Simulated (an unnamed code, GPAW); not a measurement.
**How FeBiS3 (model structure) absorbs and reflects light**

Aim: the dielectric function of FeBiS3 (model structure), and the optical constants that follow from it. The cell was made here by substitution or stacking, whether or not such a phase is known. It was built so: All O replaced by S in the R-3m structure of FeBiO3. The cell is first relaxed with the unnamed code.

Method: DFT, LDA, plane-wave PAW (GPAW data sets), scalar-relativistic, RPA, optical limit, in GPAW 26.7.0.

Most raw output is cut from this account.

## Step 1: Set-up

The structure is trigonal, space group R-3m (No. 166). Conventional cell: a = 6.796 Å, b = 6.796 Å, c = 8.411 Å, α = 90.00°, β = 90.00°, γ = 120.00°. Bi has 12 S at 3.40 to 3.42 Å nearest. Nearest to Fe lie 6 S at 2.41 Å. Nearest to S lie 2 Fe at 2.41 Å. All O replaced by S in the R-3m structure of FeBiO3. Farther neighbours and most contacts between anions are not listed.

## Step 2: Relaxation

Spectra hang on bond lengths, so the cell is first brought to its minimum.

This step: DFT, LDA, plane-wave PAW, default files, scalar-relativistic, relaxation (unnamed code).

The input, input.yaml:

```yaml
crystal:
  lattice:
    - [3.3981671697, 1.9619327302, 2.8036987]
    - [-3.3981671697, 1.9619327302, 2.8036987]
    - [0.0, -3.9238654604, 2.8036987]
  atoms:
    - { symbol: Bi, position: [0.0, 0.0, 0.0] }
    - { symbol: Fe, position: [0.5, 0.5, 0.5], spin: 3.0 }
    - { symbol: S, position: [0.5, 0.5, 0.0] }
    - { symbol: S, position: [0.5, 0.0, 0.5] }
    - { symbol: S, position: [0.0, 0.5, 0.5] }
magnetization:
  spin_polarized: true
kpoints:
  mp_grid: { grid: [5, 5, 5] }
scf:
  occupations: { method: fermi_dirac, width: 0.05 }
hamiltonian:
  xc: lda
output:
  forces: true
  stress: true
relax:
  f_tol: 0.02
  max_steps: 50
  cell: {}
```

Run with:

```sh
> dft run input.yaml --threads 1 --pin off --max-ram 4096MiB --backend cpu --events-out ev --progress --plain --runs-dir out
```

Wall time 52 s (1 thread of Arm Neoverse V2, shared host); peak memory 0.45 GiB.

The steps of the relaxation:

```csv
step,energy less that of the first step (eV),largest force component (eV/Å),pressure (GPa),volume (Å³)
1,0.0000,0.0000,-13.33,112.15
2,-1.1339,0.0000,-8.71,96.67
3,-1.3373,0.0000,6.21,82.93
4,-1.4174,0.0000,-0.04,87.32
5*,-1.4140,0.0000,-0.05,87.32
6,-1.4140,0.0000,0.00,87.28
7*,-1.4140,0.0000,0.00,87.28
```

Relaxation steps marked * repeat the geometry before them on a plane-wave basis chosen anew for their cell, so energy and pressure can jump there.

Forces are held to the 12 operations that the run works with; a distortion that breaks them can't arise in this run.

```csv
cell as run,before,after,change
a (Å),4.823,4.436,-8.0 %
b (Å),4.823,4.436,-8.0 %
c (Å),4.823,4.436,-8.0 %
α (°),89.60,90.02,+0.5 %
β (°),89.60,90.02,+0.5 %
γ (°),89.60,90.02,+0.5 %
volume (Å³/atom),22.43,17.46,-22.2 %
```

Final coordinates:

```xyz
5
Lattice="3.1372 1.8113 2.5600 -3.1372 1.8113 2.5600 0.0000 -3.6225 2.5600" Properties=species:S:1:pos:R:3 pbc="T T T"
Bi    0.0000    0.0000    0.0000
Fe    0.0000    0.0000    3.8401
S     0.0000    1.8113    2.5600
S     1.5686   -0.9056    2.5600
S    -1.5686   -0.9056    2.5600
```

The relaxation ends with a pressure of 0.00 GPa.

## Step 3: Ground state

First the ground state: is it a metal or has it a gap?

This step: DFT, LDA, plane-wave PAW (GPAW data sets), scalar-relativistic, ground state (GPAW 26.7.0).

The input, gs.py:

```python
from ase import Atoms
from ase.dft.bandgap import bandgap
from gpaw import GPAW, PW, FermiDirac

atoms = Atoms(['Bi', 'Fe', 'S', 'S', 'S'],
              cell=[[3.137218937818, 1.811274198273, 2.560039181088],
                    [-3.137218937818, 1.811274198273, 2.560039181088],
                    [0.000000000000, -3.622548396496, 2.560039181124]],
              scaled_positions=[[1.000000000000, 1.000000000000, 0.000000000000],
                                [0.500000000000, 0.500000000000, 0.500000000000],
                                [0.500000000000, 0.500000000000, 0.000000000000],
                                [0.500000000000, 0.000000000000, 0.500000000000],
                                [0.000000000000, 0.500000000000, 0.500000000000]],
              pbc=[True, True, True])
atoms.set_initial_magnetic_moments([0.0, 3.0, 0.0, 0.0, 0.0])
atoms.calc = GPAW(mode=PW(450), xc='LDA', kpts={'size': (5, 5, 5), 'gamma': True},
                  occupations=FermiDirac(0.05), maxiter=150, txt='gs.txt')
print('energy (eV)', atoms.get_potential_energy())
print('Fermi level (eV)', atoms.calc.get_fermi_level())
print('valence electrons', atoms.calc.get_number_of_electrons())
print('gap (eV)', bandgap(atoms.calc, output=None)[0])
print('direct gap (eV)', bandgap(atoms.calc, direct=True, output=None)[0])
print('moments', atoms.get_magnetic_moments().round(3).tolist())
atoms.calc.write('gs.gpw')
```

Run with:

```sh
> OMP_NUM_THREADS=1 python gs.py
```

Numbers from this step:

| Property | Result |
| --- | --- |
| energy | -29.74 eV |
| Fermi energy | 8.244 eV |
| electrons | 41 |
| site moments | -0.038, 1.619, 0.124, 0.124, 0.124 μB |

There are states at the Fermi level within the smearing, so the occupations stay smeared and the carriers get a Drude term.

## Step 4: Bands for the response

At the fixed density, many empty bands are solved on the mesh of the response, since the spectrum sums over them.

This step: DFT, LDA, plane-wave PAW (GPAW data sets), scalar-relativistic, bands at fixed density (GPAW 26.7.0).

The input, nscf.py:

```python
from ase.dft.bandgap import bandgap
from gpaw import GPAW, FermiDirac

calc = GPAW('gs.gpw').fixed_density(kpts={'size': (8, 8, 8), 'gamma': True}, nbands=57, convergence={'bands': 51},
                                    occupations=FermiDirac(0.05), txt='nscf.txt')
print('gap (eV)', bandgap(calc, output=None)[0])
print('direct gap (eV)', bandgap(calc, direct=True, output=None)[0])
print('top band over the Fermi level (eV)', min(calc.get_eigenvalues(kpt=k)[50] for k in range(len(calc.get_ibz_k_points()))) - calc.get_fermi_level())
calc.write('full.gpw', mode='all')
```

Run with:

```sh
> OMP_NUM_THREADS=1 python nscf.py
```

## Step 5: Dielectric function, RPA

Transitions between filled and empty bands, summed over the zone, give the optical response, so mesh, band count and broadening shape it.

The induced potential is part of this response.

This step: DFT, LDA, plane-wave PAW (GPAW data sets), scalar-relativistic, RPA, optical limit (GPAW 26.7.0).

The input, df.py:

```python
from gpaw.response.df import DielectricFunction

df = DielectricFunction('full.gpw', frequencies={'type': 'nonlinear', 'domega0': 0.03, 'omega2': 8},
                        ecut=50,
                        eta=0.1,
                        nbands=51,
                        rate=0.1,
                        txt='df.txt')
for direction in ['x', 'z']:
    df.get_dielectric_function(xc='RPA', direction=direction, filename=f'df_{direction}.csv')
```

Run with:

```sh
> OMP_NUM_THREADS=1 python df.py
```

Sum at mesh points, not converged in k. Im ε, E ∥ x or z against photon energy; read off at these points:

```csv
photon energy (eV),"Im ε, E ∥ x or z"
1.0,49.6
2.0,21.6
3.0,12.9
4.0,8.63
5.0,4.75
6.0,3.37
7.0,4.11
8.0,4.87
9.0,4.32
9.2,5.06
10.0,3.57
11.0,3.64
12.0,3.31
13.0,2.62
14.0,2.35
15.0,2.75
16.0,2.98
17.0,1.50
```

Values under 1 per cm are given as 1; sum at mesh points, not converged in k. Absorption coefficient, E ∥ x or z against photon energy:

```csv
photon energy (eV),"absorption coefficient, E ∥ x or z (1/cm)"
1.01,7.5e5
1.99,8.4e5
3.02,9.4e5
3.98,1.1e6
4.98,1.1e6
6.02,9.0e5
6.99,7.8e5
8.03,1.2e6
9.02,1.3e6
10.03,1.4e6
11.03,1.6e6
12.02,1.7e6
13.00,1.7e6
14.04,1.6e6
14.96,1.9e6
16.03,2.4e6
16.96,2.4e6
```

The reflectivity at normal incidence, E ∥ x or z has structure finer than the step of the table below, so its rows give means over 0.5 eV, whole bins alone (the curve runs from 0.305 to 17.6 eV). Peaks (eV: height): 9.48: 35.6, 17.07: 48.0.

Sum at mesh points, not converged in k. The reflectivity at normal incidence, E ∥ x or z by photon energy; means over each step:

photon energy (eV), reflectivity at normal incidence, E ∥ x or z (%) and a bar from the least value:
```
      1.0       83.1 ##############################
      1.5       76.2 ###########################
      2.0       67.0 ######################
      2.5       61.3 ###################
      3.0       56.2 #################
      3.5       55.8 #################
      4.0       56.4 #################
      4.5       55.1 ################
      5.0       51.1 ###############
      5.5       46.1 ############
      6.0       32.2 #####
      6.5       23.0 #
      7.0       20.9 
      7.5       26.3 ###
      8.0       28.7 ####
      8.5       29.8 ####
      9.0       28.6 ####
      9.5       33.8 ######
     10.0       28.4 ####
     10.5       26.9 ###
     11.0       30.4 #####
     11.5       28.3 ####
     12.0       29.7 ####
     12.5       30.9 #####
     13.0       29.3 ####
     13.5       26.4 ###
     14.0       24.4 ##
     14.5       23.4 #
     15.0       27.0 ###
     15.5       28.4 ####
     16.0       35.0 #######
     16.5       42.6 ##########
     17.0       46.7 ############
```

Sum at mesh points, not converged in k. The loss function −Im 1/ε at q → 0, E ∥ x or z by energy loss; read off at these points:

```csv
energy loss (eV),"loss function −Im 1/ε at q → 0, E ∥ x or z"
0.50,0.00296
1.00,0.0114
1.50,0.0212
2.00,0.0368
2.50,0.0587
3.00,0.0680
3.50,0.0728
4.00,0.0846
4.50,0.103
5.00,0.136
5.50,0.195
6.00,0.278
6.50,0.325
6.66,0.358
7.00,0.197
7.50,0.218
8.00,0.205
8.50,0.207
8.70,0.241
9.00,0.230
9.50,0.223
10.00,0.278
10.50,0.289
11.00,0.267
11.50,0.313
12.00,0.297
12.50,0.316
13.00,0.361
13.50,0.408
14.00,0.418
14.50,0.384
15.00,0.353
15.50,0.335
16.00,0.298
16.50,0.310
17.00,0.328
17.50,0.472
```

Sum at mesh points, not converged in k. The Im ε, E ∥ x or z by photon energy; read off at these points:

```csv
photon energy (eV),without local fields,with local fields
0.50,153,153
1.00,50.1,49.6
1.50,28.3,27.8
2.00,22.1,21.6
2.50,13.0,12.9
3.00,13.3,12.9
3.50,12.5,11.9
4.00,9.03,8.63
4.50,7.17,6.58
5.00,5.40,4.75
5.50,4.18,3.50
6.00,4.09,3.37
6.50,3.76,3.07
7.00,4.90,4.11
7.50,5.27,4.44
8.00,5.63,4.87
8.50,5.71,4.83
9.00,5.82,4.32
9.50,7.49,4.20
10.00,7.62,3.57
10.31,10.2,3.45
10.50,8.13,3.46
11.00,4.41,3.64
11.50,4.52,3.17
12.00,3.84,3.31
12.50,3.19,2.95
13.00,3.26,2.62
13.50,3.34,2.39
14.00,2.97,2.35
14.50,2.90,2.61
15.00,1.87,2.75
15.50,1.52,2.90
16.00,1.21,2.98
16.50,0.951,2.06
17.00,0.781,1.50
17.50,0.696,1.31
```

At chosen wavelengths:

```csv
wavelength (nm),n,k,R (%),1/α
1064,2.76,6.849,81.9,12 nm
800,2.36,5.361,76.4,12 nm
633,2.60,4.101,65.1,12 nm
532,1.90,3.741,66.1,11 nm
405,2.11,3.086,56.0,10 nm
365,1.96,2.907,54.5,10.0 nm
193,1.24,1.246,24.5,12 nm
```

In reflection the computed colour is faintly yellow: x = 0.325, y = 0.347, luminous reflectivity 66 %.

## Step 6: Results

**Reading.** At this level (LDA, RPA) FeBiS3 is a metal. The mesh is too coarse to trust the carriers' weight, the reflectivity or the colour to better than tens of per cent. The cell shrank by 22.2 % in volume. In reflection the computed colour is faintly yellow: x = 0.325, y = 0.347, luminous reflectivity 66 %. The carriers' damping of 0.1 eV is typed, not computed; it shapes the response at the lowest energies. Spin-orbit coupling is left out although heavy atoms are present. The magnetic state comes from one start and need not be the lowest. The curves end at 18 eV, about where the summed bands run out. In this version of GPAW the matrix elements of the optical limit are incomplete, which can lower ε − 1 by up to a tenth where first-row anions or d states rule, and shift it by more in d metals. GPAW's carrier term has the form −ωp²/(ω + i·rate)², which damps like twice the rate and fails at low energy, so the curves leave the lowest energies out. The sum runs over mesh points 0.18 Å⁻¹ apart with no interpolation, so peaks are partly noise of the mesh, and the Drude plasma energy, a sum over the Fermi surface, isn't converged.

[Machine, clock and banner lines and Python warnings are left out of the logs.]

[Logs are printed without paths, hosts, clocks, repeated set-up lines and the standing remarks that a program may print on its own settings, such as how far it seeks lower states.]

[Hosts, paths, dates, database ids (printed as entryN), source tags and the programs' standing remarks are cut or masked in the printed files.]
